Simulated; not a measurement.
## KCaF3, mode at q = (-0.5, -0.5, -0.5) of 97.0i cm⁻¹, pattern of space group no. 140: energy from the parent against largest atomic shift, fitted and tested on a withheld row

System: KCaF3, mode at q = (-0.5, -0.5, -0.5) of 97.0i cm⁻¹, pattern of space group no. 140, 2 K, 2 Ca and 6 F in the cell. Cell as run: a = 6.232, b = 6.232, c = 6.232 Å, angles 90.0, 60.0, 60.0°, 10 atoms. From the study “KCaF3 (Pm-3m): following an unstable mode”.

Method: DFT PBEsol, scalar-relativistic, plane waves, PAW; PAW set soft_1. Settings shared by all rows: cutoff 420 eV. Of the 4 patterns followed to their end from this parent, this one ends 3.27 meV/atom above the lowest, Imma. Another end point lies within 1 meV/atom; how such a difference moves with mesh and cutoff was not tested. Each path keeps the symmetry of its pattern, so a lower phase may lie along a pattern not tried.

Computed values, one withheld:

```
largest atomic shift (Å)  energy from the parent (meV/atom)
                       0                               0.00
                    0.04                                  ?
                    0.08                              -0.83
                    0.14                              -2.47
                    0.22                              -5.73
                    0.32                             -10.64
                    0.45                             -15.88
                     0.6                             -14.69
```

**Question.** Choose a law, fit it, and give the withheld energy from the parent (largest atomic shift = 0.04 Å).

**Law.** Measured from the parent, where it is zero, the energy is expanded in even powers of the amplitude, as for a mode whose two signs are alike. In symbols, E = c2 u² + c4 u⁴ + c6 u⁶, with energy from the parent in meV/atom.

**Fit.** Least squares on 6 rows gives c2 = -131.406, c4 = 274.589 and c6 = -63.6736.

```csv
largest atomic shift (Å),computed,fit,computed − fit
0.08,-0.83,-0.830,0.000
0.14,-2.47,-2.471,0.001
0.22,-5.73,-5.724,-0.006
0.32,-10.64,-10.645,0.005
0.45,-15.88,-15.879,-0.001
0.6,-14.69,-14.690,0.000
```

The quadratic term is negative, so the parent is unstable along this mode; the fit's minimum lies at u = 0.513 Å, 16.7 meV/atom down.

**Prediction.** At largest atomic shift = 0.04 Å the law predicts -0.210 meV/atom. The computed value is -0.21 meV/atom, within one unit of its last digit of the prediction. The row lies between zero, where the law vanishes, and the first fitted row, so this is an interpolation. The miss is of the size of the rounding of the printed values.

Wall times in the study that this comes from, which may hold more runs than are used here (PBEsol, KCaF3, cutoff 420 eV), all on 4 threads of Arm Neoverse V1, shared host:

| run | atoms | k-mesh | q-mesh | runs | wall time |
| --- | --- | --- | --- | --- | --- |
| SCF | 5 | 4×4×4 | – | 1 | 0.7 s |
| cell relaxation | 5 | 6×6×6 | – | 1 | 5 s |
| cell relaxation | 5 | 8×8×8 | – | 1 | 3.1 s |
| DFPT phonons and Raman tensors | 5 | 8×8×8 | – | 1 | 2.8 min |
| DFPT phonons | 5 | 8×8×8 | 4×4×4 | 3 | 12 to 13 min each |
| SCF | 5 | 8×8×8 | – | 2 | 1.6 to 1.9 s each |
| SCF | 10 | 6×6×6 | – | 8 | 3 to 5.9 s each |

[Logs are printed without paths, hosts, clocks, repeated set-up lines and the standing remarks that a program may print on its own settings, such as how far it seeks lower states.]

[Hosts, paths, dates, database ids (printed as entryN), source tags and the programs' standing remarks are cut or masked in the printed files.]
